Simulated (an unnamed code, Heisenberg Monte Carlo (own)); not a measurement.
# KNiF3: checking a spin model with pencil and paper

Task: from a short table of exchange couplings for KNiF3, derive the molecular field and what follows from it.

Main program and level: unnamed code; PBEsol with U = 6 eV on Ni d; plane-wave spin-polarised DFT, collinear, default PAW files, exchange couplings from one run's states.

**Measured values to reproduce.**

“Incipient geometric lattice instability of cubic fluoroperovskites” (2021, arxiv:2110.13026) quotes from earlier work for KNiF3, cubic perovskite (literature value for the cubic antiferromagnet): ordering temperature (Neel temperature) 244.8 K.

The database entry behind the starting cell differs from later determinations by our own check (about 0.35 % short), so it need not match the best structure at ambient conditions.

In doubt: couplings from runs with rigid moments are approximate, which bears on exchange couplings and what follows from them.

### 1. Starting point

The structure is cubic, space group Pm-3m (No. 221). The conventional cell has a = 4.000 Å, b = 4.000 Å, c = 4.000 Å, α = 90.00°, β = 90.00°, γ = 90.00°. K has 12 F at 2.83 Å nearest. Ni has 6 F at 2.00 Å nearest. Nearest to F lie 2 Ni at 2.00 Å and 4 K at 2.83 Å. Farther neighbours and most contacts between anions are not listed.

As a file:

```cif
data_structure
_symmetry_space_group_name_H-M 'P 1'
_symmetry_Int_Tables_number 1
_cell_length_a 8.0000
_cell_length_b 5.6569
_cell_length_c 5.6569
_cell_angle_alpha 60.000
_cell_angle_beta 45.000
_cell_angle_gamma 45.000
_cell_volume 128.00
loop_
_atom_site_label
_atom_site_type_symbol
_atom_site_fract_x
_atom_site_fract_y
_atom_site_fract_z
_atom_site_occupancy
K1 K 0.00000 0.00000 0.00000 1
K2 K 0.50000 0.00000 0.00000 1
Ni3 Ni 0.75000 0.50000 0.50000 1
Ni4 Ni 0.25000 0.50000 0.50000 1
F5 F 0.00000 0.50000 0.00000 1
F6 F 0.50000 0.50000 0.00000 1
F7 F 0.50000 0.50000 0.50000 1
F8 F 0.00000 0.50000 0.50000 1
F9 F 0.00000 0.00000 0.50000 1
F10 F 0.50000 0.00000 0.50000 1
```

### 2. The couplings

input.yaml reads:

```yaml
crystal:
  lattice:
    - [8.0, 0.0, 0.0]
    - [4.0, 4.0, 0.0]
    - [4.0, 0.0, 4.0]
  atoms:
    - { symbol: K, position: [0.0, 0.0, 0.0] }
    - { symbol: K, position: [0.5, 0.0, 0.0] }
    - { symbol: Ni, position: [0.75, 0.5, 0.5], spin: 1.7 }
    - { symbol: Ni, position: [0.25, 0.5, 0.5], spin: -1.7 }
    - { symbol: F, position: [0.0, 0.5, 0.0] }
    - { symbol: F, position: [0.5, 0.5, 0.0] }
    - { symbol: F, position: [0.5, 0.5, 0.5] }
    - { symbol: F, position: [0.0, 0.5, 0.5] }
    - { symbol: F, position: [0.0, 0.0, 0.5] }
    - { symbol: F, position: [0.5, 0.0, 0.5] }
magnetization:
  spin_polarized: true
kpoints:
  mp_grid: { grid: [4, 8, 8] }
  band_path:
    path:
      - [0.0, 0.0, 0.0]
      - [0.0, 0.5, 0.0]
      - [0.25, 0.625, 0.25]
      - [0.75, 0.75, 0.375]
      - [0.0, 0.0, 0.0]
      - [0.5, 0.5, 0.5]
      - [0.5, 0.75, 0.25]
    npoints: 11
hamiltonian:
  xc: pbesol
  hubbard:
    sites: [{ species: Ni, l: d, u_eff: 6.0, starting_ns: occupation_matrices }]
scf:
  occupations: { method: fermi_dirac, width: 0.1 }
  lower_state_search: "off"
output:
  write_bands: true
  eigenstates:
    nscf_kmesh: { grid: [4, 8, 8] }
    top_band: c96
    exchange_couplings: { magnetic: [{ species: Ni }] }
checkpoint:
  read: ground.run
```

Command:

```
$ dft run input.yaml --threads 8 --pin off --max-ram 15360MiB --backend cpu --events-out ev --progress --plain --runs-dir out
```

Numbers of over 12 decimals in the logs are rounded to 6 here.

Output:

```text
[...]
k-point 0 ↑: bands = [... 44 lower, 3.6894, 3.7911, 3.7911, 3.7911, 9.8737, 9.8737, 10.1051, 13.8630, ... 8 higher]
  k-point 1 ↑: bands = [... 44 lower, 3.7388, 3.7656, 3.7825, 3.7825, 9.7803, 9.8739, 10.4128, 13.9743, ... 8 higher]
  k-point 2 ↑: bands = [... 44 lower, 3.6789, 3.7086, 3.8126, 3.8126, 9.5650, 9.8744, 11.2445, 14.0846, ... 8 higher]
  k-point 18 ↓: bands = [... 44 lower, 3.6861, 3.6861, 3.9984, 3.9984, 9.6756, 9.6756, 12.5603, 12.6619, ... 8 higher]
Occupation matrices written to <dir>
[key lines of the parts left out:]
SCF converged after 16 iterations
Magnetization: 0.0000 μB (48.0000 up, 48.0000 down)
Free energy (F): -19447.944535 eV
Fermi energy:    6.738012 eV
```

Run time: 89 s. Hardware: 8 threads of Arm Neoverse V2, shared host; peak memory 2.4 GiB.

This run about the antiferromagnetic state, at constrained moments, gave the couplings below. The convention is E = −Σ J_ij e_i·e_j over ordered pairs of unit vectors, so every pair counts twice and J > 0 favours parallel moments. The Ni atoms that carry the moments see the same couplings, so one of them stands for all; s is +1 for neighbours whose moment is parallel in this state and −1 for opposed ones.

```csv
distance (Å),neighbours z,s,J (meV)
4.00,6,-1,-5.77
5.66,12,+1,-0.0964
```

Shells beyond 5.66 Å are left out: from this cut on the running sum stays, over the next shells, within 2.5 % of the sum out to 11.3 Å, so closeness to the program's value is partly built in; the exercise shows the formula.

### 3. The molecular field

In mean field each spin sees h = 2 J₀ m along its own direction, with J₀ = Σ z s J (the 2 comes from counting each pair twice). For classical unit spins m = coth x − 1/x with x = h/k_BT, which is x/3 for small x, so order sets in at k_BT = 2 J₀/3.

| distance (Å) | z × s × J | term (meV) | running J₀ (meV) | 2 J₀/3k_B (K) |
| --- | --- | --- | --- | --- |
| 4.00 | 6 × (-1) × (-5.77) | 34.6 | 34.6 | 268 |
| 5.66 | 12 × (+1) × (-0.0964) | -1.16 | 33.5 | 259 |

With k_B = 0.08617 meV/K: T = 2 × 33.46 / (3 × 0.08617) = 259 K. The program, summing all shells, gives 262 K.

### 4. Energies of other orders

The energy of a collinear order is −Σ z s J a spin, with the signs s of that order. Summed by program over every pair out to 11.3 Å, against the free energies of self-consistent runs at a smearing of 0.1 eV (meV a magnetic atom, above «antiferro q=(1/2,1/2,1/2) +−»; q in fractions of the reciprocal vectors of the smallest cell):

| typed order | from the couplings | self-consistent | largest moment (μB) |
| --- | --- | --- | --- |
| antiferro q=(0,1/2,1/2) +− | 21.6 | 22.1 | 1.73 |
| antiferro q=(0,0,1/2) +− | 44.6 | 45.8 | 1.74 |
| ferro + | 69.2 | 71.5 | 1.76 |

### 5. Summary of results

```
J₀ from the table                     : 33.5 meV
mean-field temperature by hand        : 259 K
mean-field temperature of the program : 262 K
```

What this shows: The table gives J₀ = 33.5 meV and a mean-field temperature of 259 K, 1.1 % from the program's value. Summed by distance, the neighbours at 4.00 Å support the order most, with 34.6 meV. The couplings miss the energies of the other orders by up to 3 %; leaving out the last 1 Å of pairs moves the sums by under 0.01 meV. Fluctuations lower the estimate: 172 K by Tyablikov, 175 K by Monte Carlo (own code), smoothed heat-capacity peak and 192 K by its susceptibility peak, against 262 K in mean field.

What this leaves open: The temperatures are classical; the common factor (S+1)/S = 2 would raise each of them, so which level comes nearest to experiment can rest on a cancellation. On simple test lattices, Monte Carlo cells of this size put the heat-capacity peak about 5 % under the transition. In sibling runs with other settings (the Hubbard U, the kind of rotation, the functional and Hund's J; 1 of 7 at rigid moments) the mean-field temperature, where this order stays the lowest by its couplings, runs from 177 to 714 K. This exercise is set only for crystals whose listed pairs give the program's mean-field value within 4 %, so that agreement is no test of the method. Temperatures are for classical spins of fixed length. The cell is a database entry; whether it is the phase that this substance takes at low temperature was not checked, so the results belong to this structure alone. The program's own search for lower states was off in the run that this rests on.

Comparison with the measured values:

| quantity | measured | mean field, by hand | Tyablikov | Monte Carlo (own code), smoothed heat-capacity peak | its susceptibility peak |
| --- | --- | --- | --- | --- | --- |
| ordering temperature (K) | 244.8 | 259 (+5.8 %) | 172 (-29.9 %) | 175 (-28.5 %) | 192 (-21.4 %) |

Measured values from arxiv:2110.13026 (2021).

How well it matches: For the ordering temperature, of the levels listed nearest comes mean field, by hand (+5.8 %) and farthest Tyablikov (-29.9 %). No cell relaxation is part of this session.

[Logs and program files are shortened in this print: banners, set-up blocks, solver, clock and traceback lines can be left out without a mark of their own.]

[Logs are printed without paths, hosts, clocks, repeated set-up lines and the standing remarks that a program may print on its own settings, such as how far it seeks lower states.]

[Hosts, paths, dates, database ids (printed as entryN), source tags and the programs' standing remarks are cut or masked in the printed files.]

[Where a cell is said to come from a database of computed structures, the database is the Materials Project.]
